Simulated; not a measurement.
## Hf (P6_3/mmc, 2 atoms in the cell): optical mode 1 E2g against strain, fitted and tested on a withheld row

System: Hf (P6_3/mmc, 2 atoms in the cell), 2 Hf in the cell. From the study “Hf (P6_3/mmc, 2 atoms in the cell) under uniaxial strain along c”.

Method: DFT LDA, scalar-relativistic, plane waves, PAW; PAW set soft_1. Settings shared by all rows: cutoff 420 eV, 15×15×8 k-mesh. These are harmonic frequencies at zero temperature: anharmonic shifts, linewidths and thermal expansion are left out. Spin-orbit coupling is left out, which can matter for the heavy elements here. The PAW files were made for PBE; the program adapts parts of them to the functional of the run, but their partial waves stay those of PBE, an approximation that was not tested in this session. Only the zone centre was solved, so an instability at another wavevector cannot show here.

Optical modes are counted from below at rest and tracked from member to member by their patterns, and modes that stay within 0.3 cm⁻¹ of each other stand once; labels, where given, are those at rest; the edges not held and the atoms are relaxed in each cell; all runs use 15×15×8 k points and Methfessel-Paxton smearing of 0.2 eV.

The table, with one value held back:

| strain (%) | optical mode 1 E2g (cm⁻¹) |
| --- | --- |
| -4 | 79.94 |
| -3 | 78.11 |
| -2 | ? |
| -1 | 74.81 |
| 0 | 72.94 |
| 1 | 70.84 |
| 2 | 68.54 |
| 3 | 66.17 |
| 4 | 63.89 |

Q: Choose a law, fit it, and give the withheld optical mode 1 E2g (strain = -2 %).

**Law.** A mode that keeps its pattern shifts smoothly with strain, linearly at first; a cubic holds the slope and its change. In symbols, ω = c0 + c1 x + c2 x² + c3 x³, x in %, with optical mode 1 E2g in cm⁻¹.

**Fit.** Least squares on 8 rows gives c0 = 72.8485, c1 = -1.9937, c2 = -0.063493 and c3 = -6.5393e-4.

| strain (%) | computed | fit | computed − fit |
| --- | --- | --- | --- |
| -4 | 79.94 | 79.849 | 0.091 |
| -3 | 78.11 | 78.276 | -0.166 |
| -1 | 74.81 | 74.779 | 0.031 |
| 0 | 72.94 | 72.849 | 0.091 |
| 1 | 70.84 | 70.791 | 0.049 |
| 2 | 68.54 | 68.602 | -0.062 |
| 3 | 66.17 | 66.278 | -0.108 |
| 4 | 63.89 | 63.816 | 0.074 |

At zero strain the mode shifts by -1.99 cm⁻¹, or -2.74 %, for each percent of strain.

**Prediction.** At strain = -2 % the law predicts 76.587 cm⁻¹. The computed value is 76.46 cm⁻¹, 0.127 below the prediction (0.2 % of it). The row lies between fitted rows, so this is an interpolation. The miss is 1.4 times the rms residual of the fit, 0.093.

Measured cost of this study's runs, whether or not they are used above (LDA, Hf, 2 atoms, k-mesh 15×15×8, cutoff 420 eV), all on 4 threads of Arm Neoverse V1, shared host:

| run | runs | wall time |
| --- | --- | --- |
| cell relaxation | 10 | 11 to 34 s each |
| DFPT phonons | 9 | 34 to 35 s each |

[Hosts, paths, dates, database ids (printed as entryN), source tags and the programs' standing remarks are cut or masked in the printed files.]
